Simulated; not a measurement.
# V_O in Ga2O3 (R-3c), charge 0

Wanted: the geometry of V_O at charge 0 in Ga2O3 (R-3c), and the states that it brings. We take a cell of 80 host atoms with 1 O taken out.

Program: an electronic-structure code. Level of theory: plane-wave PAW DFT, PBEsol; relaxation and single points of a defect supercell. Results are calculated unless marked as measured.

### 1. The structure

The cell holds 79 atoms: 32 Ga and 47 O. Cell: a = 10.665 Å, b = 10.665 Å, c = 10.665 Å, α = 55.9°, β = 55.9°, γ = 55.9°. It derives from Ga2O3 (space group R-3c). Nearest the centre at fractional (0.625, 0.276, 0.474): Ga1 at 1.93 Å, Ga42 at 1.93 Å, Ga52 at 2.08 Å, Ga53 at 2.08 Å, O79 at 2.62 Å, O19 at 2.62 Å, O15 at 2.72 Å, O54 at 2.72 Å.

As a file:

```xyz
79
Lattice="5.0010 2.8873 8.9658 -5.0010 2.8873 8.9658 0.0000 -5.7747 8.9658" Properties=species:S:1:pos:R:3 pbc="T T T"
Ga    0.0000    0.0000   11.5084
Ga    0.0000    0.0000    8.6647
Ga    0.0000    0.0000    1.9403
Ga    0.0000    0.0000    4.7840
O     0.7571    1.5760    5.6036
O     0.9863   -1.4437    5.6036
O    -1.7434   -0.1323    5.6036
O    -0.7571   -1.5760    7.8451
O     1.7434    0.1323    7.8451
O    -0.9863    1.4437    7.8451
Ga    0.0000   -2.8873   15.9913
Ga    0.0000   -2.8873   13.1476
Ga    0.0000   -2.8873    6.4232
Ga    0.0000   -2.8873    9.2670
O     0.7571   -1.3114   10.0866
O     0.9863   -4.3310   10.0866
O    -1.7434   -3.0197   10.0866
O    -0.7571   -4.4633   12.3280
O     1.7434   -2.7550   12.3280
O    -0.9863   -1.4437   12.3280
Ga   -2.5005    1.4437   15.9913
Ga   -2.5005    1.4437   13.1476
Ga   -2.5005    1.4437    6.4232
Ga   -2.5005    1.4437    9.2670
O    -1.7434    3.0197   10.0866
O    -1.5142    0.0000   10.0866
O    -4.2439    1.3114   10.0866
O    -3.2576   -0.1323   12.3280
O    -0.7571    1.5760   12.3280
O    -3.4868    2.8873   12.3280
Ga   -2.5005   -1.4437   20.4742
Ga   -2.5005   -1.4437   17.6305
Ga   -2.5005   -1.4437   10.9061
Ga   -2.5005   -1.4437   13.7499
O    -1.7434    0.1323   14.5695
O    -1.5142   -2.8873   14.5695
O    -4.2439   -1.5760   14.5695
O    -3.2576   -3.0197   16.8109
O    -0.7571   -1.3114   16.8109
O    -3.4868    0.0000   16.8109
Ga    2.5005    1.4437   15.9913
Ga    2.5005    1.4437   13.1476
Ga    2.5005    1.4437    6.4232
Ga    2.5005    1.4437    9.2670
O     3.2576    3.0197   10.0866
O     3.4868    0.0000   10.0866
O     0.7571    1.3114   10.0866
O     4.2439    1.5760   12.3280
O     1.5142    2.8873   12.3280
Ga    2.5005   -1.4437   20.4742
Ga    2.5005   -1.4437   17.6305
Ga    2.5005   -1.4437   10.9061
Ga    2.5005   -1.4437   13.7499
O     3.2576    0.1323   14.5695
O     3.4868   -2.8873   14.5695
O     0.7571   -1.5760   14.5695
O     1.7434   -3.0197   16.8109
O     4.2439   -1.3114   16.8109
O     1.5142    0.0000   16.8109
Ga    0.0000    2.8873   20.4742
Ga    0.0000    2.8873   17.6305
Ga    0.0000    2.8873   10.9061
Ga    0.0000    2.8873   13.7499
O     0.7571    4.4633   14.5695
O     0.9863    1.4437   14.5695
O    -1.7434    2.7550   14.5695
O    -0.7571    1.3114   16.8109
O     1.7434    3.0197   16.8109
O    -0.9863    4.3310   16.8109
Ga    0.0000    0.0000   24.9572
Ga    0.0000    0.0000   22.1134
Ga    0.0000    0.0000   15.3891
Ga    0.0000    0.0000   18.2328
O     0.7571    1.5760   19.0524
O     0.9863   -1.4437   19.0524
O    -1.7434   -0.1323   19.0524
O    -0.7571   -1.5760   21.2938
O     1.7434    0.1323   21.2938
O    -0.9863    1.4437   21.2938
```

Screening for the image-charge correction: ε∞ = (4.48, 4.48, 4.34), ε0 = (13.08, 13.08, 18.82), from a response run on this crystal (DFPT, PBEsol) at that run's own cell.

The cell's shortest repeat is 10.0 Å.

### 2. Relaxation, PBEsol

Each atom starts 0.05 Å or so off its site in a random direction: a symmetric start keeps its symmetry, and would miss off-centre moves and Jahn–Teller distortions. Forces are taken at one point at (¼, ¼, ¼).

Contents of q0.relax/input.yaml:

```yaml
crystal:
  lattice:
    - [2.50051634, 1.4436738, 4.48291352]
    - [-2.50051634, 1.4436738, 4.48291352]
    - [0.0, -2.88734754, 4.48291354]
  atoms:
    - { symbol: Ga, position: [0.85572467, 0.85572467, 0.85572467] }
    - { symbol: Ga, position: [0.64427533, 0.64427533, 0.64427533] }
    - { symbol: Ga, position: [0.14427533, 0.14427533, 0.14427533] }
    - { symbol: Ga, position: [0.35572467, 0.35572467, 0.35572467] }
    - { symbol: O, position: [0.75, 0.4472156, 0.0527844] }
    - { symbol: O, position: [0.4472156, 0.0527844, 0.75] }
    - { symbol: O, position: [0.0527844, 0.75, 0.4472156] }
    - { symbol: O, position: [0.25, 0.5527844, 0.9472156] }
    - { symbol: O, position: [0.9472156, 0.25, 0.5527844] }
    - { symbol: O, position: [0.5527844, 0.9472156, 0.25] }
  supercell: [2, 2, 2]
  defects: [{ vacancy: 47 }]
basis:
  ecutwfc: 420
  xc_grid: 2
hamiltonian:
  xc: pbesol
  pseudopotentials: { kind: paw, paw: { folder: soft_1 }, xc_functional: pbe }
kpoints:
  mp_grid: { grid: [1, 1, 1], shift: [0.25, 0.25, 0.25] }
scf:
  occupations: { method: fixed }
  max_iter: 80
output:
  forces: true
  charged_corrections:
    epsilon: [4.48, 4.48, 4.34]
    static_epsilon: [13.08, 13.08, 18.82]
relax:
  f_tol: 0.02
  max_steps: 80
  random_displacement: { amplitude: 0.05, seed: 6902 }
checkpoint:
  write: "../q0.relax.run"
  compress: false
  write_wavefunctions: true
  write_every: 100000
```

Started as:

```bash
$ dft run input.yaml --threads 4 --pin off --max-ram 15073MiB --backend cpu --events-out ev --progress --plain --runs-dir out
```

Numbers of over 12 decimals in the logs are rounded to 6 here.

The program printed:

```text
[... repeated set-up lines and file paths are left out, and long positions are rounded to six places ...]
Engine: dft, aarch64-unknown-linux-gnu
Pseudopotentials: kind: paw
Pseudopotential: Ga, paw, valence charge 13, recommended cutoff 420 eV (normal), soft_1/Ga.paw
Pseudopotential: O, paw, valence charge 6, recommended cutoff 420 eV (normal), soft_1/O.paw
Functional definition: PBEsol
  exchange = pbesol_x
  correlation = pbesol_c
Crystal: 79 atoms, lattice volume = 776.784 Å³
Basis set: ecut = 420 eV, 15215 PW (Γ), exchange–correlation on 144×144×144 points (8 copies of the dense FFT grid, shifted against one another)
Bands: 428, of which v1, the nominal top of the filled ones, is band 349 counted from 1 (348 counted from 0)
Symmetry: 1 space group operations
k-points: 1
Non-local potential: Ga, projectors of the file, l = 0: 2, l = 1: 2, l = 2: 3, l = 3: 1
Non-local potential: O, projectors of the file, l = 0: 2, l = 1: 2, l = 2: 1
PAW form: soft (Blöchl's): semilocal exchange-correlation on the pseudo side does not see the compensation charge
PAW frozen core: Ga, regenerated for the run's functional, and the local potential with it (the file was generated under x = pbe(κ = 0.804, μ = 0.219515), c = pbe(β = 0.066725))
PAW frozen core: O, regenerated for the run's functional, and the local potential with it (the file was generated under x = pbe(κ = 0.804, μ = 0.219515), c = pbe(β = 0.066725))
PAW one-centre angular grid: Ga, 590 points (default); XC on 64 Gauss nodes
PAW one-centre angular grid: O, 110 points (default); XC on 64 Gauss nodes
Initial density: superposition of atomic densities (chi_scale 0.1, normalization cell, long waves kept (reshape's long-wave potential 0.33 eV rms))
Initial wavefunctions: pseudopotential atomic-orbital guess
Functional: x = pbesol(κ = 0.804, μ = 0.123457), c = pbesol(β = 0.046)
SCF iter   1: F=—  HF=-146185.327147 eV  |F-HF|=—  |Δ(HF+E_count)|=         —  Δρ=1.18e-1  dr2=4.58e1  ethr=3.10e-3  ⟨swp⟩=4.0  Hψ=1142  notcnv=0  defer=74
preconditioner: auto → Resta (q_TF=auto, 2.680 Å⁻¹)  ε∞=4.5  [insulator: Δε(μ)=2.231 eV  Ē_g=18.873 eV  n_scr=276 (ndim 8)  ℏωp=35.2 eV  f_vac=0.000  ε∞_Penn≈4.5]
SCF iter   2: F=—  HF=-146173.790938 eV  |F-HF|=—  |Δ(HF+E_count)|=    1.15e1  Δρ=5.42e-2  dr2=1.03e1  ethr=3.10e-3  ⟨swp⟩=2.0  Hψ=773  notcnv=0  defer=74
SCF iter   3: F=—  HF=-146169.797091 eV  |F-HF|=—  |Δ(HF+E_count)|=    3.99e0  Δρ=1.46e-2  dr2=1.12e0  ethr=1.47e-3  ⟨swp⟩=2.0  Hψ=660  notcnv=0  defer=75
SCF iter   4: F=—  HF=-146169.105066 eV  |F-HF|=—  |Δ(HF+E_count)|=   6.92e-1  Δρ=4.29e-3  dr2=1.21e-1  ethr=1.60e-4  ⟨swp⟩=2.0  Hψ=770  notcnv=0  defer=77
SCF iter   5: F=—  HF=-146169.195860 eV  |F-HF|=—  |Δ(HF+E_count)|=   9.08e-2  Δρ=2.64e-3  dr2=3.67e-2  ethr=1.74e-5  ⟨swp⟩=2.0  Hψ=703  notcnv=0  defer=77
SCF iter   6: F=—  HF=-146169.200573 eV  |F-HF|=—  |Δ(HF+E_count)|=   4.71e-3  Δρ=4.30e-4  dr2=1.37e-3  ethr=5.26e-6  ⟨swp⟩=2.0  Hψ=701  notcnv=0  defer=77
SCF iter   7: F=—  HF=-146169.200995 eV  |F-HF|=—  |Δ(HF+E_count)|=   4.22e-4  Δρ=2.52e-4  dr2=3.98e-4  ethr=1.97e-7  ⟨swp⟩=2.0  Hψ=703  notcnv=0  defer=76
SCF iter   8: F=—  HF=-146169.200953 eV  |F-HF|=—  |Δ(HF+E_count)|=   4.15e-5  Δρ=1.07e-4  dr2=7.46e-5  ethr=5.71e-8  ⟨swp⟩=2.0  Hψ=703  notcnv=0  defer=75
SCF iter   9: F=-146169.200953 eV  HF=-146169.200954 eV  |F-HF|=3.07e-7  |Δ(HF+E_count)|=   2.57e-7  Δρ=2.54e-5  dr2=4.82e-6  ethr=1.43e-9  ⟨swp⟩=3.0  Hψ=1437  notcnv=0
SCF 1 converged in 9 iterations: F = -146169.200953 eV  dr2 = 4.82e-6
  greatest PAW one-centre occupation: 0.998 electrons in one spin orbital (limit 2), on the Ga atom at site 23 (counted from 0), in its partial waves of l = 2
relax step   1: F+E_penalty+E_count = -146169.20095338 eV  Δ(F+E_penalty+E_count) = +0.000e0 eV  max|allowed force component| = 1.262e0 eV/Å  Δτ_max = 0.0000 Å  (9 SCF iters, dr2 threshold 1.00e-5 eV, accepted)
[... the SCF cycles and remarks between the steps are left out from here to the last step ...]
relax step   2: F+E_penalty+E_count = -146170.24250923 eV  Δ(F+E_penalty+E_count) = -1.042e0 eV  max|allowed force component| = 7.219e-1 eV/Å  Δτ_max = 0.0600 Å  (6 SCF iters, dr2 threshold 9.96e-5 eV, accepted)
relax step   3: F+E_penalty+E_count = -146170.87958305 eV  Δ(F+E_penalty+E_count) = -6.371e-1 eV  max|allowed force component| = 1.740e-1 eV/Å  Δτ_max = 0.1062 Å  (7 SCF iters, dr2 threshold 3.26e-5 eV, accepted)
relax step   4: F+E_penalty+E_count = -146170.85914841 eV  Δ(F+E_penalty+E_count) = +2.043e-2 eV  max|allowed force component| = 3.866e-1 eV/Å  Δτ_max = 0.1203 Å  (7 SCF iters, dr2 threshold 1.89e-6 eV, rejected (line search))
relax step   5: F+E_penalty+E_count = -146170.90418148 eV  Δ(F+E_penalty+E_count) = -2.460e-2 eV  max|allowed force component| = 8.361e-2 eV/Å  Δτ_max = 0.0601 Å  (9 SCF iters, accepted)
relax step   6: F+E_penalty+E_count = -146170.91241565 eV  Δ(F+E_penalty+E_count) = -8.234e-3 eV  max|allowed force component| = 3.876e-2 eV/Å  Δτ_max = 0.0337 Å  (7 SCF iters, dr2 threshold 4.37e-7 eV, accepted)
SCF iter   1: F=—  HF=-146170.915545 eV  |F-HF|=—  |Δ(HF+E_count)|=         —  Δρ=1.17e-3  dr2=4.59e-3  ethr=6.43e-6  ⟨swp⟩=5.0  Hψ=961  notcnv=0  defer=77
SCF iter   2: F=—  HF=-146170.914193 eV  |F-HF|=—  |Δ(HF+E_count)|=   1.35e-3  Δρ=5.65e-4  dr2=1.01e-3  ethr=6.58e-7  ⟨swp⟩=2.0  Hψ=733  notcnv=0  defer=77
SCF iter   3: F=—  HF=-146170.914001 eV  |F-HF|=—  |Δ(HF+E_count)|=   1.92e-4  Δρ=9.91e-5  dr2=5.82e-5  ethr=1.44e-7  ⟨swp⟩=2.0  Hψ=659  notcnv=0  defer=77
SCF iter   4: F=—  HF=-146170.913211 eV  |F-HF|=—  |Δ(HF+E_count)|=   7.90e-4  Δρ=3.26e-5  dr2=6.09e-6  ethr=8.35e-9  ⟨swp⟩=2.0  Hψ=696  notcnv=0  defer=75
SCF iter   5: F=—  HF=-146170.913216 eV  |F-HF|=—  |Δ(HF+E_count)|=   5.39e-6  Δρ=1.32e-5  dr2=9.81e-7  ethr=8.72e-10  ⟨swp⟩=2.0  Hψ=696  notcnv=0  defer=75
SCF iter   6: F=—  HF=-146170.913216 eV  |F-HF|=—  |Δ(HF+E_count)|=   1.25e-9  Δρ=3.76e-6  dr2=1.10e-7  ethr=1.41e-10  ⟨swp⟩=2.0  Hψ=701  notcnv=0  defer=75
SCF iter   7: F=-146170.913216 eV  HF=-146170.913216 eV  |F-HF|=5.15e-9  |Δ(HF+E_count)|=   1.14e-8  Δρ=1.36e-6  dr2=1.42e-8  ethr=1.43e-11  ⟨swp⟩=3.0  Hψ=1130  notcnv=0
SCF 7 converged in 7 iterations: F = -146170.913216 eV  dr2 = 1.42e-8
relax step   7: F+E_penalty+E_count = -146170.91321645 eV  Δ(F+E_penalty+E_count) = -8.008e-4 eV  max|allowed force component| = 1.048e-2 eV/Å  Δτ_max = 0.0127 Å  (7 SCF iters, accepted)
NSCF: frozen V_eff on 1 k-points
the band table was solved once a step of the walk had ended and its energy, with any forces and stress, was formed, with the checks that follow a solve (1607 applications of the Hamiltonian). They found nothing against the state; [...]
SCF converged after 7 iterations
Free energy (F): -146170.913216 eV
Harris-Foulkes:  -146170.913216 eV  (|F-HF|=5.15e-9)
Internal energy: -146170.913216 eV  (E = F + TS)
E sigma→0 (E₀):  -146170.913216 eV
Fermi energy:    10.219099 eV
--- Per-component energies (eV) ---
  E_band       = -142.943301
  E_kinetic    = 11529.888604
  E_local      = -51391.799854  (includes V_loc(G=0)·N_el)
  E_nonlocal   = -272.358058
  E_hartree    = 30812.128471
  E_xc         = -5296.829429
  E_vxc        = -6023.369604  (∫ρ·V_xc dr)
  E_paw        = -70161.185161  (= ΣΔE_a)
  E_vpaw       = -15609.597904  (= ΣTr[D̂ρ^β])
  E_aug_tail   = 0.030575  (compensation charges beyond the density's cutoff)
  E_ewald      = -61420.062229
  E_core_change = 29.273864  (= ΣΔE_core)
  E_smearing   = -0.000000  (= −TS)
  E_closure    = -0.000000  (closes the sum)
  Σ components = -146170.913216   (vs F -146170.913216, Δ=0.00e0)
--- Forces (eV/Å), atoms counted from 1 ---
  atom   1  Ga     0.00460029    -0.00281229     0.01036211
  atom   2  Ga    -0.00238170     0.00074979    -0.00581104
  [... 12 atoms left out ...]
  atom  15  O      0.00345651    -0.00057667     0.00367663
  [... 3 atoms left out ...]
  atom  19  O     -0.00097364     0.00400089     0.00045952
  [... 22 atoms left out ...]
  atom  42  Ga    -0.00057591    -0.00545486    -0.01047846
  [... 4 atoms left out ...]
  atom  47  O      0.00166954     0.00023989     0.00051817
  [... 4 atoms left out ...]
  atom  52  Ga    -0.00056041    -0.00132770    -0.00461641
  atom  53  Ga     0.00186057    -0.00041971     0.00492159
  atom  54  O     -0.00165995    -0.00304565    -0.00364410
  [... 1 atom left out ...]
  atom  56  O      0.00134452     0.00070758    -0.00298424
  [... 22 atoms left out ...]
  atom  79  O     -0.00261612     0.00252853    -0.00054688
  max |Σ_I F_I| component: 1.83e-5 eV/Å
--- Band table (eV) ---
  k-point 0: bands = ["-9.9572", "-9.4986", "-9.1977", "-9.1550", [... 420 left out ...] "20.4242", "20.4678", "20.5129", "20.6111"]
--- Relaxed structure (7 steps of the walk, 6 accepted, 0 SCFs on fresh bases) ---
  F+E_penalty+E_count = -146170.91321645 eV   max|allowed force component| = 1.048e-2 eV/Å
  atoms:
    - { symbol: Ga, position: [0.452405, 0.416560, 0.428880] }
    - { symbol: Ga, position: [0.321707, 0.326244, 0.323367] }
    [... 12 atoms left out ...]
    - { symbol: O, position: [0.377951, 0.222383, 0.527116] }
    [... 3 atoms left out ...]
    - { symbol: O, position: [0.476889, 0.128532, 0.769967] }
    [... 22 atoms left out ...]
    - { symbol: Ga, position: [0.796546, 0.322321, 0.334580] }
    [... 4 atoms left out ...]
    - { symbol: O, position: [0.528458, 0.375261, 0.222308] }
    [... 4 atoms left out ...]
    - { symbol: Ga, position: [0.568982, 0.063560, 0.577495] }
    - { symbol: Ga, position: [0.679854, 0.173699, 0.687620] }
    - { symbol: O, position: [0.870893, 0.224074, 0.528805] }
    [... 1 atom left out ...]
    - { symbol: O, position: [0.527334, 0.374616, 0.720000] }
    [... 22 atoms left out ...]
    - { symbol: O, position: [0.771950, 0.981232, 0.622648] }
```

It took 2.6 min on 4 threads of Arm Neoverse V1, shared host; peak memory 2.2 GiB.

Relaxation path:

| step | energy less that of the first step (eV) | largest force component (eV/Å) |
| --- | --- | --- |
| 1 | 0.0000 | 1.2622 |
| 2 | -1.0416 | 0.7219 |
| 3 | -1.6786 | 0.1740 |
| 4 | -1.6582 | 0.3866 |
| 5 | -1.7032 | 0.0836 |
| 6 | -1.7115 | 0.0388 |
| 7 | -1.7123 | 0.0105 |

Relaxation step 4 was tried and not accepted.

The atoms that moved most (Å, from the sites as typed, ahead of the random displacement, the mean shift of all atoms taken out):

| atom | dx | dy | dz | length |
| --- | --- | --- | --- | --- |
| Ga1 | 0.187 | 0.032 | 0.122 | 0.226 |
| Ga42 | -0.121 | -0.145 | -0.122 | 0.225 |
| Ga52 | 0.035 | -0.065 | -0.063 | 0.097 |
| Ga53 | 0.039 | -0.063 | 0.063 | 0.097 |
| Ga33 | 0.042 | 0.040 | -0.003 | 0.058 |
| Ga4 | -0.056 | -0.016 | 0.003 | 0.058 |
| O79 | -0.052 | 0.023 | 0.002 | 0.057 |
| O19 | 0.007 | 0.057 | -0.002 | 0.057 |

The largest force component ends at 0.0105 eV/Å, within the tolerance of 0.02 eV/Å. The energy fell by 1.71 eV, counted from the randomly displaced start.

Neighbours of the ideal centre at the end:

| atom | distance (Å) |
| --- | --- |
| Ga42 | 1.714 |
| Ga1 | 1.718 |
| Ga52 | 2.167 |
| Ga53 | 2.174 |
| O79 | 2.559 |
| O19 | 2.566 |
| O15 | 2.692 |
| O54 | 2.694 |

(Continued in part 2 of 2.)

[Logs are printed without paths, hosts, clocks, repeated set-up lines and the standing remarks that a program may print on its own settings, such as how far it seeks lower states.]

[Hosts, paths, dates, database ids (printed as entryN), source tags and the programs' standing remarks are cut or masked in the printed files.]

[A defect's name tells the site on which it was built; relaxed atoms can leave that site.]

[For some hosts the program warned that the k-mesh of the response run may be too coarse for force constants and the static dielectric constant; such warnings are not shown here.]
